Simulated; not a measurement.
# Mo_Si in SiO2 (P3_121), charge +1, part 2 of 2

Wanted: the geometry of Mo_Si at charge +1 in SiO2 (P3_121), and the states that it brings. We take a cell of 72 host atoms with 1 Si taken out and 1 Mo put in.

Plane-wave PAW DFT, r2SCAN; relaxation and single points of a defect supercell at fixed charge in a uniform background.

So far: The starting structure; Relaxing the atoms, r2SCAN.

## Step 3: Levels and charges at this geometry

Level of this step: plane-wave PAW DFT, r2SCAN; single point of a charged defect supercell on the structure relaxed with r2SCAN; PAW set soft_1.

The relaxed structure is kept and the sampling changed to a 2×2×2 shifted mesh. This run also reports how far each state near the gap is spread, and the spin density at the nuclei.

The sampling is now a 2×2×2 shifted mesh.

Input file qp1_M1.point/input.yaml:

```yaml
crystal:
  checkpoint: "../qp1_M1.relax.run"
  host: checkpoint
total_charge: 1
basis:
  ecutwfc: 500
  xc_grid: 2
hamiltonian:
  xc: r2scan
  pseudopotentials: { kind: paw, paw: { folder: soft_1 } }
kpoints:
  mp_grid: { grid: [2, 2, 2], shift: [0.5, 0.5, 0.5] }
magnetization:
  spin_polarized: true
  initial_magnetization: 1
  spin_locking: { lock_magnetization: hard }
scf:
  occupations: { method: fermi_dirac, width: 0.01 }
  max_iter: 60
output:
  forces: true
  eigenvalues: true
  charged_corrections:
    epsilon: [2.49, 2.49, 2.52]
    static_epsilon: [4.64, 4.64, 4.86]
    defect_position: [0.265514, 0.265514, 0.5]
  eigenstates: { localisation: true }
  populations: true
  efg: {}
  band_densities: [{ bands: [v1, v1] }, { bands: [c1, c1] }]
  write_density: true
  write_potential: true
  volumetric_format: npy
  elf: true
checkpoint:
  read: "../qp1_M1.relax.run"
  write: "../qp1_M1.point.run"
  compress: false
  write_wavefunctions: false
  write_every: 100000
```

Run with:

```sh
$ dft run input.yaml --threads 4 --pin off --max-ram 15073MiB --backend cpu --events-out ev --progress --plain --runs-dir out
```

Numbers of over 12 decimals in the logs are rounded to 6 here.

What it wrote:

```text
[...]
crystal.checkpoint: the structure is that of <dir>, a `relax` run, at its step 9: its result, under r2scan at a charge of 1 e; 72 atoms read, 1 with a starting moment; crystal.structure_sha256 for this input is
Mo: output.efg is read without spin–orbit coupling, which moves field gradients at and beside such atoms by some per cent and up to a factor of two; PAW files take it under magnetization.noncollinear and magnetization.spin_orbit
[...]
Crystal: 72 atoms, lattice volume = 908.797 Å³
Basis set: ecut = 500 eV, 23025 PW (Γ), exchange–correlation on 144×144×160 points (8 copies of the dense FFT grid, shifted against one another)
Bands: 269, of which v1, the nominal top of the filled ones, is band 197 counted from 1 (196 counted from 0)
Symmetry: 1 space group operations
[...]
k-points: 4 of 8 (time reversal used)
[...]
Stability of the state it starts from, as read at its close in the collinear treatment: not read, because the mixer in use, unlike msr1, does not test its closes by its own steps (another_mixer); its run was given moments
Starting moments: Σ|m| = 1 μB on 1 of 72 sites; this step starts from the density that it was given
[...]
SCF iter   5: F=-47051.212726 eV  HF=-47051.212726 eV  |F-HF|=6.97e-9  |Δ(HF+E_count)|=   3.19e-8  Δρ=1.34e-6 (↑1.34e-6 ↓1.15e-6)  dr2=4.47e-8  dr2_τ=3.84e-10  dr2_m=3.10e-10  M=1.000 μB ∫|m|=1.101 μB  ethr=2.54e-11  ⟨swp⟩=11.6  Hψ=14073  notcnv=0
SCF 1 converged in 5 iterations: F = -47051.212726 eV  dr2 = 4.47e-8
[...]
this state was not tested for a lower state beside it, because the mixer in use, unlike msr1, does not test its closes by its own steps (another_mixer; see scf.mixing.algorithm and scf.lower_state_search)
SCF converged after 5 iterations
Magnetization: 1.0000 μB (197.0000 up, 196.0000 down)
Absolute magnetization: 1.1085 μB (∫|ρ↑−ρ↓|, with the PAW one-centre terms)
[...]
Per-site moments (μB) at R_I (Å): [(5.5525996824469135e-6, 0.666062), (0.00131289, 0.658158), (1.833045821032789e-5, 0.664096), [... 69 left out ...]
Free energy (F): -47051.212726 eV
[...]
Internal energy: -47051.212726 eV  (E = F + TS)
E sigma→0 (E₀):  -47051.212726 eV
Fermi energy:    5.130039 (↑ 5.130039, ↓ 4.130753) eV
[...]
--- Forces (eV/Å), atoms counted from 1 ---
  atom   1  Si     0.00072081    -0.00054125    -0.00036353
  atom   2  Si    -0.00808535    -0.00100425    -0.00383566
  [... 1 atom left out ...]
  atom   4  O      0.00560911    -0.00529613     0.00378726
  [... 4 atoms left out ...]
  atom   9  O     -0.00716373    -0.00655689     0.00186365
  atom  10  Mo     0.00811283     0.01481857     0.00077615
  [... 1 atom left out ...]
  atom  12  Si     0.00402526    -0.00563354     0.00507384
  [... 1 atom left out ...]
  atom  14  O      0.00136348    -0.01370588    -0.00250752
  [... 1 atom left out ...]
  atom  16  O     -0.00706973     0.00348316    -0.00632370
  [... 13 atoms left out ...]
  atom  30  Si     0.00246407    -0.00414380     0.00522915
  [... 7 atoms left out ...]
  atom  38  Si    -0.00460193     0.00107330    -0.00348755
  [... 6 atoms left out ...]
  atom  45  O     -0.00189625    -0.00017104    -0.00183209
  [... 27 atoms left out ...]
  max |Σ_I F_I| component: 1.18e-3 eV/Å
--- PAW observables at the nuclei: V_zz in 10²¹ V/m², potentials from the cell's mean, atoms counted from 1 ---
  [... 2 lines on atoms farther from the defect left out ...]
  atom   2  Si V_zz =    +2.419147   η = 0.1324   by run symmetry: allowed
            electrostatic potential = -1354.187159 V   contact ρ = 12845.498020 e/Å³   contact ρ_s (e/Å³): all electrons +0.078790, valence +0.078620
  [... 2 lines on atoms farther from the defect left out ...]
  atom   4  O  V_zz =    +6.575160   η = 0.6973   by run symmetry: allowed
[...]
atom   9  O  V_zz =    +6.020886   η = 0.4988   by run symmetry: allowed
[...]
atom  10  Mo V_zz =   -13.688612   η = 0.0591   by run symmetry: allowed
[...]
atom  12  Si V_zz =    +2.425589   η = 0.1325   by run symmetry: allowed
[...]
atom  14  O  V_zz =    +6.000496   η = 0.4967   by run symmetry: allowed
[...]
atom  16  O  V_zz =    +6.567311   η = 0.6974   by run symmetry: allowed
[...]
atom  30  Si V_zz =    +2.922695   η = 0.4044   by run symmetry: allowed
[...]
atom  38  Si V_zz =    +2.917808   η = 0.4033   by run symmetry: allowed
[...]
atom  45  O  V_zz =    +8.592599   η = 0.2957   by run symmetry: allowed
[...]
F Makov-Payne    = n/a  (the rows are of the electrons' constant alone; dft place-levels tells what screens the charge)
[...]
--- Band table (eV; the first three rows and the last of 8) ---
[...]
[... further k-points left out ...]
--- Löwdin populations: 72 sites ---
  site symbol       q [e]    m [muB]
     0     Si      2.1921     0.0001
     1     Si      2.2109     0.0052
  [... 1 atom left out ...]
     3      O      6.6315     0.0483
  [... 4 atoms left out ...]
     8      O      6.6198     0.0345
     9     Mo     12.2174     0.7862
  [... 1 atom left out ...]
    11     Si      2.2109     0.0052
  [... 1 atom left out ...]
    13      O      6.6197     0.0342
  [... 1 atom left out ...]
    15      O      6.6314     0.0478
  [... 13 atoms left out ...]
    29     Si      2.2138     0.0043
  [... 7 atoms left out ...]
    37     Si      2.2137     0.0044
  [... 6 atoms left out ...]
    44      O      6.7873     0.0019
  [... 27 atoms left out ...]
  spilling = 0.013095 (of n_electrons = 393.000000)
--- Band densities, each state counted as filled ---
  window                                       electrons  max residual (eV)  cut levels
  bands: [v1, v1]                    1.000000 + 1.000000             2.3e-4           0
  bands: [c1, c1]                    1.000000 + 1.000000             1.5e-4           0
```

Wall time 2.3 min (4 threads of Intel Xeon 6975P-C (Granite Rapids), shared host); peak memory 6.3 GiB.

Under r2SCAN at a 2×2×2 shifted mesh the largest force component on this structure is 0.01 eV/Å.

States next to the filling edge at the first k-point, on the run's own zero (eigenstates.tsv). The participation number counts the atoms that a state is spread over, of 72; bands count from 0.

| spin | band | energy (eV) | occupation | participation | largest share on | share |
| --- | --- | --- | --- | --- | --- | --- |
| down | 190 | 2.111 | 1.00 | 34.7 | O72 | 0.06 |
| down | 191 | 2.164 | 1.00 | 28.3 | O23 | 0.07 |
| down | 192 | 2.195 | 1.00 | 28.9 | O41 | 0.08 |
| down | 193 | 2.229 | 1.00 | 28.3 | O18 | 0.07 |
| down | 194 | 2.248 | 1.00 | 33.5 | O63 | 0.08 |
| down | 195 | 2.267 | 1.00 | 23.5 | O67 | 0.10 |
| down | 196 | 5.986 | 0.00 | 2.5 | Mo10 | 0.61 |
| down | 197 | 6.647 | 0.00 | 2.3 | Mo10 | 0.65 |
| down | 198 | 7.470 | 0.00 | 2.7 | Mo10 | 0.59 |
| down | 199 | 7.703 | 0.00 | 2.8 | Mo10 | 0.57 |
| down | 200 | 7.720 | 0.00 | 2.8 | Mo10 | 0.57 |
| up | 191 | 2.163 | 1.00 | 28.2 | O23 | 0.07 |
| up | 192 | 2.194 | 1.00 | 28.2 | O41 | 0.08 |
| up | 193 | 2.229 | 1.00 | 28.3 | O18 | 0.07 |
| up | 194 | 2.248 | 1.00 | 33.4 | O63 | 0.08 |
| up | 195 | 2.267 | 1.00 | 23.5 | O67 | 0.10 |
| up | 196 | 4.796 | 1.00 | 2.7 | Mo10 | 0.58 |
| up | 197 | 5.465 | 0.00 | 2.7 | Mo10 | 0.58 |
| up | 198 | 7.194 | 0.00 | 2.8 | Mo10 | 0.57 |
| up | 199 | 7.343 | 0.00 | 2.7 | Mo10 | 0.58 |
| up | 200 | 7.521 | 0.00 | 2.8 | Mo10 | 0.57 |
| up | 201 | 9.569 | 0.00 | 49.7 | Mo10 | 0.04 |

Under r2SCAN at the first k-point of a 2×2×2 shifted mesh, the highest filled state is spin up, spread over 3 of 72 atoms, and the lowest empty one, 0.67 eV above it, is spin up, spread over 3 of 72 atoms.

Löwdin populations of the atoms near the centre, and their excess over far atoms of the same element, which can also hold differences between inequivalent host sites (the log counts sites from 0):

| atom | distance from the centre (Å) | electrons | excess |
| --- | --- | --- | --- |
| Mo10 | 0.10 | 12.217 | - |
| O4 | 1.76 | 6.631 | -0.155 |
| O16 | 1.77 | 6.631 | -0.155 |
| O9 | 1.87 | 6.620 | -0.166 |
| O14 | 1.88 | 6.620 | -0.167 |
| Si2 | 3.19 | 2.211 | 0.018 |
| Si12 | 3.20 | 2.211 | 0.018 |
| Si38 | 3.23 | 2.214 | 0.020 |

The largest moments in the atoms' spheres: Mo10 0.45, O4 0.04, O16 0.04, O9 0.03, O14 0.03, Si38 0.00 μB.

Contact couplings A = (2/3) μ0 ge μB gN μN ρs / (2S h), for each element's most abundant magnetic isotope:

| atom | isotope | distance from the centre (Å) | contact spin density (e/Å³) | A (MHz) |
| --- | --- | --- | --- | --- |
| Mo10 | 95Mo | 0.10 | -2.39 | 103.8 |
| Si38 | 29Si | 3.23 | 0.171 | -22.5 |
| Si30 | 29Si | 3.24 | 0.170 | -22.4 |
| Si2 | 29Si | 3.19 | 0.0788 | -10.4 |
| Si12 | 29Si | 3.20 | 0.0778 | -10.2 |
| O4 | 17O | 1.76 | 0.103 | -9.3 |
| O16 | 17O | 1.77 | 0.102 | -9.2 |
| O9 | 17O | 1.87 | 0.0958 | -8.6 |
| O14 | 17O | 1.88 | 0.0942 | -8.5 |
| O32 | 17O | 3.46 | 0.0225 | -2.0 |

Spin density in the ac plane at fractional y = 0.266, through the centre, with atoms of Si and O and Mo within 0.45 Å of it.

Ten even steps from '_' (-0.01 e/Å³) to '@' (0.57 e/Å³), each cell a mean:
```
________________________________________________________
________________________________________________________
________________________________________________________
________________________________________________________
________________________________________________________
________________________________________________________
________________________________________________________
________________________________________________________
________________________________________________________
____________::--..______________________________________
____________++%%--______________________________________
__________..::==--::..__________________________________
__________..::++%%::____________________________________
______________++@@==____________________________________
______________......____________________________________
________________________________________________________
________________________________________________________
________________________________________________________
________________________________________________________
________________________________________________________
________________________________________________________
________________________________________________________
________________________________________________________
________________________________________________________
```
Columns run along a (9.8 Å), rows up along c (10.8 Å). Atoms in or near the plane, at fractional coordinates: Si at (0.27, 0.00), Si at (0.99, 0.33), O at (0.46, 0.45), Mo at (0.28, 0.50), Si at (0.00, 0.83), O at (0.43, 0.94), Si at (0.77, 0.00), Si at (0.51, 0.33), O at (0.94, 0.44), Si at (0.77, 0.50), Si at (0.50, 0.83), O at (0.93, 0.94).

ELF in the ac plane at fractional y = 0.266, through the centre, with atoms of Si and O and Mo within 0.45 Å of it. It is the smooth field of the valence electrons, not physical close to the nuclei.

Ten even steps from '0' (0.01) to '9' (0.83), each cell a mean:
```
6114775228989961146742289899
6258999528978962589994289779
4279999514899942799995158999
2158998401466321589984014664
3323555200011233235652000111
7752000000002688520100000014
8873000000003799730000000025
7762001221003688620001210015
4420001222000244200012331001
0000013421000000000113431000
1000037875124420001112212232
5100058677369972001112237898
7112247786488994025642279889
7237864684588994268995279779
4279997322479973489996137999
1268998410134421379996103663
3224665200001123234653000111
7741010000001478731000000125
8862000000002589841000000036
7752001221001578630001100026
4420002343100144200012320002
0000012454100000000123321000
0000011222223200000112212232
4001211323789840001112237898
```
Columns run along a (9.8 Å), rows up along c (10.8 Å). Atoms in or near the plane, at fractional coordinates: Si at (0.27, 0.00), Si at (0.99, 0.33), O at (0.46, 0.45), Mo at (0.28, 0.50), Si at (0.00, 0.83), O at (0.43, 0.94), Si at (0.77, 0.00), Si at (0.51, 0.33), O at (0.94, 0.44), Si at (0.77, 0.50), Si at (0.50, 0.83), O at (0.93, 0.94).

Valence density in the ac plane at fractional y = 0.266, through the centre, with atoms of Si and O and Mo within 0.45 Å of it. It is the smooth field of the valence electrons, not physical close to the nuclei.

Ten steps, logarithmic in the rise over the least value, from '0' (0.0 e/Å³) to '9' (6.7 e/Å³), each cell a mean:
```
3223454335788632234442357886
4345776435799743356764357997
4356886423577643568864235776
2245664211234323456642112444
3333332100112333333321001123
5542100000012455421100000124
5542100000012455420000000023
3321001110001344210001100012
1110012221100121100122211001
0000124543110000001233321000
0000147886422210001233332221
2101269998656531012322235554
4212368998678863223443357887
4334566775578864345654357997
4346775432356653457764235676
2345664211123432356653112343
3333432100012333333321001223
5432110000012355431100000134
5532000000002355421000000124
3321001110001233310001000013
1110012222100111100122210001
0000123332100000001233321000
0000123333221100001233332211
1001232224555320012322234553
```
Columns run along a (9.8 Å), rows up along c (10.8 Å). Atoms in or near the plane, at fractional coordinates: Si at (0.27, 0.00), Si at (0.99, 0.33), O at (0.46, 0.45), Mo at (0.28, 0.50), Si at (0.00, 0.83), O at (0.43, 0.94), Si at (0.77, 0.00), Si at (0.51, 0.33), O at (0.94, 0.44), Si at (0.77, 0.50), Si at (0.50, 0.83), O at (0.93, 0.94).

## Step 4: Outcome

| Item | Value |
| --- | --- |
| charge | +1 |
| total moment | 1.00 μB, locked in the input |
| energy gained in the first finished relaxation of this state as set up | 8.94 eV, from the randomly displaced start |
| largest displacement from the ideal sites | 0.32 Å |
| neighbours of Mo10 | O 1.82, O 1.82, O 1.82, O 1.82, Si 3.20, Si 3.20, Si 3.24, Si 3.24 Å |
| move of Mo10 off its site | 0.10 Å |
| highest filled state at the first k-point | spin up, spread over 3 of 72 atoms |
| lowest empty state at the first k-point | 0.67 eV above it, spin up, spread over 3 of 72 atoms |
| largest contact hyperfine coupling | 104 MHz (95Mo, Mo10) |

What this shows: At charge +1 the cell relaxes by 8.94 eV from its start (a figure that depends in part on that start) in its first finished relaxation; after the last one (r2SCAN) atoms stand up to 0.32 Å from the ideal sites; at the first k-point the highest filled state is spread over 3 of 72 atoms and the lowest empty one lies 0.67 eV above it. The energy fell by 8.937 eV from the randomly displaced start; against the sites as typed, O14 ends farthest off, by 0.32 Å, once the mean shift is taken out. Limits: r2SCAN makes the gap too small and tends to spread out bound carriers.

[Logs are printed without paths, hosts, clocks, repeated set-up lines and the standing remarks that a program may print on its own settings, such as how far it seeks lower states.]

[Hosts, paths, dates, database ids (printed as entryN), source tags and the programs' standing remarks are cut or masked in the printed files.]

[A defect's name tells the site on which it was built; relaxed atoms can leave that site.]

[For some hosts the program warned that the k-mesh of the response run may be too coarse for force constants and the static dielectric constant; such warnings are not shown here.]
